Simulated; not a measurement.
# Simulated XPS, UPS and emission spectra of Cs2NaFeCl6

Aim: the valence spectrum of Cs2NaFeCl6 from He I to hard X-rays, and which orbitals make each feature.

Calculated with an electronic-structure code; DFT, PBE, plane-wave PAW, default files, scalar-relativistic, in the first sound run; inputs show where later runs differ.

**Measured values to reproduce.**

For Cs2NaFeCl6, cubic ordered double perovskite (quoted from earlier work, 300 K), “Lattice Dynamics and Electron–Phonon Coupling in Double Perovskite Cs2NaFeCl6” (2023, pmc:9900640) quotes earlier work: band gap (onset energy of optical absorption) about 2.1 eV [absorption onset from earlier studies, not a fitted gap; strongly temperature dependent …].

Most raw output is cut from this account.

## (1) The starting structure

It takes space group Fm-3m (No. 225, cubic). The conventional cell has a = 10.340 Å, b = 10.340 Å, c = 10.340 Å, α = 90.00°, β = 90.00°, γ = 90.00°. Nearest to Cs lie 12 Cl at 3.66 Å. Fe has 6 Cl at 2.38 Å nearest. Cl has 1 Fe at 2.38 Å and 1 Na at 2.79 Å and 4 Cs at 3.66 Å nearest. Nearest to Na lie 6 Cl at 2.79 Å. Farther neighbours and most contacts between anions are not listed.

## (2) The base run

First the ground state, then the DOS by atom and shell, which the cross sections turn into spectra. The DOS is taken on a denser mesh than the density.

File input.yaml:

```yaml
crystal:
  lattice:
    - [0.0, 5.17015, 5.17015]
    - [5.17015, 0.0, 5.17015]
    - [5.17015, 5.17015, 0.0]
  atoms:
    - { symbol: Cs, position: [0.25, 0.25, 0.25] }
    - { symbol: Cs, position: [0.75, 0.75, 0.75] }
    - { symbol: Fe, position: [0.0, 0.0, 0.0], spin: 3.0 }
    - { symbol: Cl, position: [0.2304, 0.7696, 0.2304] }
    - { symbol: Cl, position: [0.7696, 0.2304, 0.7696] }
    - { symbol: Cl, position: [0.7696, 0.2304, 0.2304] }
    - { symbol: Cl, position: [0.2304, 0.7696, 0.7696] }
    - { symbol: Cl, position: [0.2304, 0.2304, 0.7696] }
    - { symbol: Cl, position: [0.7696, 0.7696, 0.2304] }
    - { symbol: Na, position: [0.5, 0.5, 0.5] }
magnetization:
  spin_polarized: true
kpoints:
  mp_grid: { grid: [4, 4, 4] }
  band_path:
    path:
      - [[0.0, 0.0, 0.0], [0.5, 0.0, 0.5], [0.625, 0.25, 0.625]]
      - [[0.375, 0.375, 0.75], [0.0, 0.0, 0.0], [0.5, 0.5, 0.5], [0.5, 0.25, 0.75], [0.5, 0.0, 0.5]]
    npoints: 15
scf:
  occupations: { method: fermi_dirac, width: 0.02 }
  n_extra_bands: 24
hamiltonian:
  xc: pbe
  pseudopotentials: { kind: paw }
output:
  forces: true
  stress: true
  dos:
    projected: true
    de: 0.05
    e_range: [-30, 12]
    nscf_kmesh: { grid: [8, 8, 8] }
  fatbands: true
```

On the command line:

```
dft run input.yaml --threads 4 --pin off --max-ram 8192MiB --backend cpu --events-out ev --progress --plain --runs-dir out
```

The job ended after 37 s (4 threads of INTEL XEON PLATINUM 8581C at 2.10GHz (Emerald Rapids), shared host; peak memory 1.8 GiB; 2.4 min of CPU time).

This step gave:

- free energy: -23800.4235 eV
- Fermi energy: 3.646 eV
- magnetization: 5.000 μB
- absolute magnetization: 5.042 μB
- symmetry operations: 48
- pressure: 1.544 GPa
- gap on the k-mesh: 0.7554 eV
- zero of energy: valence-band maximum
- share of occupied states in no projected shell: 0.0041 of the occupied states in the window
- gap on the path: 0.7554 eV
- least direct gap on the path: 0.7632 eV
- valence top on path: 0 eV

The electronic bands at the labelled points (eV, zero at the valence-band maximum; # counts the bands kept):

```
          point  up #25  up #26  up #28  up #29  down #19  down #22  down #23  down #24
              Γ   -0.58   -0.58    0.00    0.00     -0.72     -0.45     -0.45     -0.45
0.47 of the way   -0.79   -0.79   -0.29    0.00     -1.11     -0.67     -0.67     -0.46
              X   -1.09   -1.09   -0.60   -0.01     -1.24     -0.97     -0.97     -0.47
0.47 of the way   -1.08   -1.06   -0.62   -0.03     -1.24     -0.96     -0.96     -0.49
              U   -1.03   -0.97   -0.53   -0.08     -1.21     -0.91     -0.86     -0.57
      jump to K   -1.03   -0.97   -0.53   -0.08     -1.21     -0.91     -0.86     -0.57
0.53 of the way   -0.83   -0.74   -0.12   -0.11     -1.12     -0.66     -0.62     -0.55
              Γ   -0.58   -0.58    0.00    0.00     -0.72     -0.45     -0.45     -0.45
0.53 of the way   -0.77   -0.77   -0.09   -0.09     -1.08     -0.61     -0.61     -0.55
              L   -0.96   -0.96   -0.13   -0.13     -0.98     -0.75     -0.75     -0.66
0.47 of the way   -1.00   -0.88   -0.30   -0.12     -1.10     -0.83     -0.71     -0.67
              W   -1.12   -0.80   -0.49   -0.12     -1.23     -1.00     -0.69     -0.69
0.47 of the way   -1.11   -0.98   -0.60   -0.06     -1.24     -0.99     -0.87     -0.54
              X   -1.09   -1.09   -0.60   -0.01     -1.24     -0.97     -0.97     -0.47
```

Of the projections kept (Cs s, Cs p, Fe s, Fe d, Cl s, Cl p, Na s, not projected), the largest for each band there; the rest of the weight can lie on other orbitals:

```
point     up #25     up #26     up #28     up #29   down #19   down #22   down #23   down #24
    Γ  Cl p 1.00  Cl p 1.00  Cl p 0.76  Cl p 0.76  Cl p 0.98  Cl p 1.00  Cl p 1.00  Cl p 1.00
    X  Cl p 0.97  Cl p 0.97  Cl p 1.00  Cl p 0.76  Cl p 0.97  Cl p 0.99  Cl p 0.99  Cl p 1.00
    U  Cl p 0.98  Cl p 0.98  Cl p 0.67  Cl p 0.76  Cl p 0.96  Cl p 0.98  Cl p 0.99  Cl p 0.99
    K  Cl p 0.98  Cl p 0.98  Cl p 0.67  Cl p 0.76  Cl p 0.96  Cl p 0.98  Cl p 0.99  Cl p 0.99
    Γ  Cl p 1.00  Cl p 1.00  Cl p 0.76  Cl p 0.76  Cl p 0.98  Cl p 1.00  Cl p 1.00  Cl p 1.00
    L  Cl p 0.98  Cl p 0.98  Cl p 0.77  Cl p 0.77  Cl p 1.00  Cl p 0.97  Cl p 0.97  Cl p 1.00
```

The DOS has structure finer than the step of the table below, so its rows give means over 1 eV, whole bins alone (the curve runs from -23.5 to 9.65 eV). Peaks (eV: height): total -22.0: 60, -19.3: 40, -13.3: 31.9, -6.2: 65.2; Cl 3p -2.7: 23.3, -2.5: 20.1, -1.3: 25.9, -0.9: 23.2; Cs 5p -6.2: 62.3; Fe 3d -4.4: 6.82, -4.0: 24.2, 0.9: 17.1, 2.0: 4.27; Cs 6p* 7.4: 5.17, 8.1: 5.69, 9.0: 4.42.

* holds the states left over by the projection beside any projected weight of its own, shared among the starred shells. DOS against E, zero at the valence-band maximum; means over each step; 7 of 13 lines; values in states/eV/cell:

```
E (eV)    total    Cl 3p    Cs 5p    Fe 3d   Cs 6p*    Fe 4s    Cs 6s
   -23        0        0        0        0        0        0        0
   -22     6.00  0.00693        0        0        0   1.0e-4  0.00188
   -21        0        0        0        0        0        0        0
   -20        0        0        0        0        0        0        0
   -19     4.00   0.0149        0   8.5e-5        0  0.00227   0.0181
   -18        0        0        0        0        0        0        0
   -17        0        0        0        0        0        0        0
   -16        0        0        0        0        0        0        0
   -15        0        0        0        0        0        0        0
   -14     4.76   0.0252   0.0106  0.00793        0    0.224    0.163
   -13     7.24   0.0177  0.00905   0.0948        0  0.00215   0.0768
   -12        0        0        0        0        0        0        0
   -11        0        0        0        0        0        0        0
   -10        0        0        0        0        0        0        0
    -9        0        0        0        0        0        0        0
    -8        0        0        0        0        0        0        0
    -7  0.00993   8.1e-4  0.00903   8.3e-5        0        0   2.2e-6
    -6     12.0    0.386     11.5   0.0215  0.00204   5.9e-5   0.0270
    -5    0.599    0.216        0    0.339  0.00433   0.0174   5.3e-4
    -4     6.40     2.28        0     3.59   0.0667    0.297   0.0161
    -3     8.19     7.16        0    0.685    0.128  0.00516   0.0455
    -2     6.51     5.39        0    0.781    0.169  0.00100    0.123
    -1     17.2     16.6        0    0.212    0.201  0.00190   0.0637
     0     2.09     1.63        0    0.417  0.00735   1.1e-4   1.3e-4
     1     3.00    0.439        0     2.52   0.0173   6.6e-5   0.0135
     2     2.00    0.647        0     1.25   0.0152   1.8e-4   1.3e-4
     3        0        0        0        0        0        0        0
     4        0        0        0        0        0        0        0
     5    0.191   0.0111        0   5.7e-5  0.00719   0.0390   0.0325
     6     2.12    0.126        0  0.00228    0.470    0.249    0.298
     7     10.5    0.347        0   0.0128     3.72    0.411     1.46
     8     10.9    0.167        0  0.00740     4.84    0.201    0.709
     9     7.24    0.120        0  0.00491     3.26    0.105    0.329
```

Sums over each group's atoms; a table of it gives point samples, which can step over narrow peaks. DOS of the group against E, zero at the valence-band maximum; 7 of 9 lines; values in states/eV:

```
E (eV)  Cl4: Cl 3p  Cs1: Cs 5p  Fe3: Fe 3d  Fe3: Fe 4s  Cs1: Cs 6s  Cl4: Cl 3s  Na10: Na 3s
   -23           0           0           0           0           0           0            0
   -22      0.0180      6.1e-5      2.4e-5      2.6e-4     0.00489     0.00796       5.5e-5
   -21           0           0           0           0           0           0            0
   -20           0           0           0           0           0           0            0
   -19           0           0           0           0           0           0            0
   -18           0           0           0           0           0           0            0
   -17           0           0           0           0           0           0            0
   -16           0           0           0           0           0           0            0
   -15           0           0           0           0           0           0            0
   -14      0.0369      0.0123      1.5e-4       0.555       0.260        4.09       0.0435
   -13      2.5e-4      3.5e-4      0.0238      5.5e-6      1.5e-4        1.05       2.2e-4
   -12           0           0           0           0           0           0            0
   -11           0           0           0           0           0           0            0
   -10           0           0           0           0           0           0            0
    -9           0           0           0           0           0           0            0
    -8           0           0           0           0           0           0            0
    -7           0           0           0           0           0           0            0
    -6       0.143        19.2     0.00920      8.3e-5      0.0411      0.0335       0.0189
    -5           0           0           0           0           0           0            0
    -4        3.40           0        6.48       0.449      0.0280       0.136       0.0255
    -3        6.49           0       0.277     0.00951      0.0227      0.0222        0.147
    -2        2.04           0       0.406      2.7e-4       0.142     0.00906      0.00140
    -1        17.9           0       0.135     0.00104      0.0443      0.0241       0.0169
     0        2.41           0       0.711      8.3e-5      6.4e-5      0.0255      0.00348
     1        1.08           0        6.10      1.7e-4      0.0281     0.00184       5.3e-4
     2        1.34           0        2.45      2.0e-4      2.1e-4      0.0691       0.0229
     3           0           0           0           0           0           0            0
     4           0           0           0           0           0           0            0
     5     0.00791           0      1.8e-5      0.0354      0.0266      0.0297       0.0539
     6       0.102           0     0.00179       0.208       0.210       0.129        0.324
     7       0.416           0      0.0156       0.401        1.99       0.232        0.783
     8       0.162           0     0.00612       0.153       0.742      0.0268       0.0774
     9       0.115           0     0.00478      0.0851       0.269      0.0296        0.171
```

This run's widths, added to any smearing of the DOS itself: Gaussian 0.3 eV, Lorentzian 0.05 eV plus 0.05 an eV of depth. Intensity against binding energy, zero at the valence-band maximum; values in % of the maximum within 13 eV:

```
binding energy (eV)  21.2 eV  40.8 eV  1486.7 eV  5414.7 eV
                 -1    0.610    0.555      0.455      0.203
                  0     12.1     16.9       7.75       1.83
                  1     77.2     34.3       42.3       10.4
                  2     18.9     19.7       11.5       2.89
                  3     30.4     23.2       17.9       4.61
                  4     21.1     92.4       19.8       4.68
                  5     5.05     9.44       4.93       3.52
                  6     63.3     37.7       63.4       63.3
                  7     8.20     5.28       8.38       8.20
                  8     1.57     1.29       1.89       1.72
                  9    0.676    0.747       1.16      0.971
                 10    0.383    0.641       1.19      0.918
                 11    0.249    0.785       1.81       1.32
                 12        -     1.61       4.48       3.16
                 13        -     10.1       30.8       21.3
                 14        -     8.41       26.9       18.8
                 15        -     1.62       4.58       3.31
                 16        -    0.869       2.02       1.62
                 17        -    0.802       1.72       1.65
                 18        -     1.06       2.98       3.46
                 19        -     2.28       13.1       17.0
                 20        -     3.19       7.46       9.01
                 21        -     8.47       3.93       2.47
                 22        -     33.7       9.92       2.31
                 23        -     10.4       3.25      0.949
```

Maxima picked by a test of local sharpness, so broad peaks and shoulders can be missing; peaks within 0.45 eV of a curve's cut are left out. Valence peaks, by row:

```
photon energy (eV)  binding energy (eV)  height (% of the maximum within 13 eV)  main shell  its share (%)
              21.2                6.221                                     100       Cs 5p          97.39
              21.2                4.071                                   22.55       Cl 3p          55.98
              21.2                2.671                                   48.32       Cl 3p          94.15
              21.2                1.321                                   76.29       Cl 3p          98.79
              21.2               0.9713                                      78       Cl 3p          99.29
              21.2               0.1713                                    16.8       Cl 3p          89.77
              40.8                22.07                                   34.36       Na 2p          99.66
              40.8                13.42                                   17.19       Cl 3s          88.39
              40.8                6.221                                   58.74       Cs 5p          95.54
              40.8                4.071                                     100       Fe 3d          93.96
              40.8                2.571                                   45.65       Fe 3d          61.55
              40.8                1.421                                   38.13       Cl 3p          72.71
              40.8               0.9713                                   34.49       Cl 3p          88.18
              40.8               0.1213                                   23.15       Fe 3d          73.97
              1487                22.07                                   10.07       Na 2p          92.59
              1487                19.32                                   17.15       Cs 5s          95.58
              1487                13.42                                   53.98       Cl 3s          98.44
              1487                6.221                                     100       Cs 5p           97.9
              1487                4.071                                   21.24       Fe 3d          55.97
              1487                2.671                                   28.76       Cl 3p          85.33
              1487                1.321                                   42.31       Cl 3p          96.11
              1487               0.9713                                   42.78       Cl 3p          97.68
              1487               0.1713                                   10.71       Cl 3p          75.97
              5415                19.32                                   22.34       Cs 5s          98.67
              5415                13.42                                   37.41       Cl 3s           98.4
              5415                6.221                                     100       Cs 5p          99.24
              5415                4.121                                   5.062       Cl 3p          32.31
              5415                2.671                                   6.993       Cl 3p           83.9
```

The intensity has structure finer than the step of the table below, so its rows give means over 1 eV, whole bins alone (the curve runs from -23.5 to 1.45 eV). Peaks (eV: height): Fe L-alpha -4.1: 99.9; Cl K-beta -1.1: 99.9; Cl L2,3 -13.4: 99.9.

Shapes are the site's partial DOS without matrix elements, which overweights lines from ligand s bands. The intensity by emission energy less the core level's binding energy, zero at the valence-band maximum; means over each step; values in % of the unpolarised maximum:

```
emission energy less the core level's binding energy (eV)  Fe L-alpha  Cl K-beta  Cl L2,3
                                                      -23      0.0531     0.0912    0.230
                                                      -22      0.0599      0.109    0.297
                                                      -21      0.0683      0.115    0.365
                                                      -20      0.0794      0.141    0.485
                                                      -19      0.0936      0.163    0.678
                                                      -18       0.112      0.154     1.00
                                                      -17       0.142      0.166     1.68
                                                      -16       0.199      0.193     3.40
                                                      -15       0.354      0.247     10.8
                                                      -14        1.14      0.363     58.5
                                                      -13        1.63      0.391     64.0
                                                      -12       0.605      0.383     10.9
                                                      -11       0.445      0.454     3.45
                                                      -10       0.509      0.579     1.70
                                                       -9       0.691      0.786     1.02
                                                       -8        1.07       1.18    0.691
                                                       -7        2.07       2.37    0.605
                                                       -6        5.09       4.30    0.745
                                                       -5        30.4       8.72    0.713
                                                       -4        78.8       20.7     1.44
                                                       -3        30.7       45.4    0.671
                                                       -2        26.5       63.7    0.532
                                                       -1        12.7       89.4    0.545
                                                        0        12.1       31.7    0.379
```

Sums over each group's atoms; left-over states aren't shared out by site. Site centres, by row:

```
group  element  shell  occupied states  centre of occupied part (eV)  centre up to the window's top (eV)
  Cs1       Cs     5s            3.946                        -19.32                              -19.32
  Cs1       Cs     6s           0.5359                        -8.128                               5.001
  Cs1       Cs     5p            11.53                         -6.24                               -6.24
  Fe3       Fe     4s           0.5511                        -8.207                               1.771
  Fe3       Fe     3d            6.149                         -3.53                              -1.698
  Cl4       Cl     3s            11.48                        -13.26                               -12.5
  Cl4       Cl     3p            33.73                        -1.849                              -1.539
 Na10       Na     3s           0.3102                          -8.3                               4.001
 Na10       Na     2p            5.988                        -22.07                              -22.07
```

Shapes are the site's partial DOS without matrix elements, which overweights lines from ligand s bands. Emission peaks, by row:

```
      line  energy (eV)  height (%)
Fe L-alpha       -4.121         100
Fe L-alpha       -2.521        35.6
Fe L-alpha      -0.2213       16.83
 Cl K-beta       -2.571        58.4
 Cl K-beta       -1.121         100
   Cl L2,3       -13.42         100
```

Recipe: projected DOS times atomic cross section and asymmetry factor (unpolarised light, 45° from the beam), occupied states only, Fermi edge at 300 K, a Lorentzian width of 0.05 eV growing by 0.05 eV per eV of binding energy, and a resolution of 0.3 eV. Curves are cut 10 eV under the photon energy, above any shell that the free atom's threshold puts out of reach, or at the lower edge of the window: 11.2 eV at 21.2 eV, 23.6 eV at 40.8 eV, 23.6 eV at 1486.7 eV and 23.6 eV at 5414.7 eV. A star in tables and legends marks shells that hold the states left over by the projection (0.4 % of the filled ones), a stand-in for orbitals that the files don't project on. Matrix elements of the solid and inelastic losses aren't modelled, nor non-dipole terms, which matter above 3 keV.

[end of part 1 of 3]

[Logs are printed without paths, hosts, clocks, repeated set-up lines and the standing remarks that a program may print on its own settings, such as how far it seeks lower states.]

[Hosts, paths, dates, database ids (printed as entryN), source tags and the programs' standing remarks are cut or masked in the printed files.]

[Maps of the electrostatic potential energy from the program leave out the sawtooth potential of an applied field or a dipole correction, so their vacuum need not be flat; work functions include it.]

[Peak lists hold at most the 14 tallest peaks of each spectrum; further lines can be left out.]
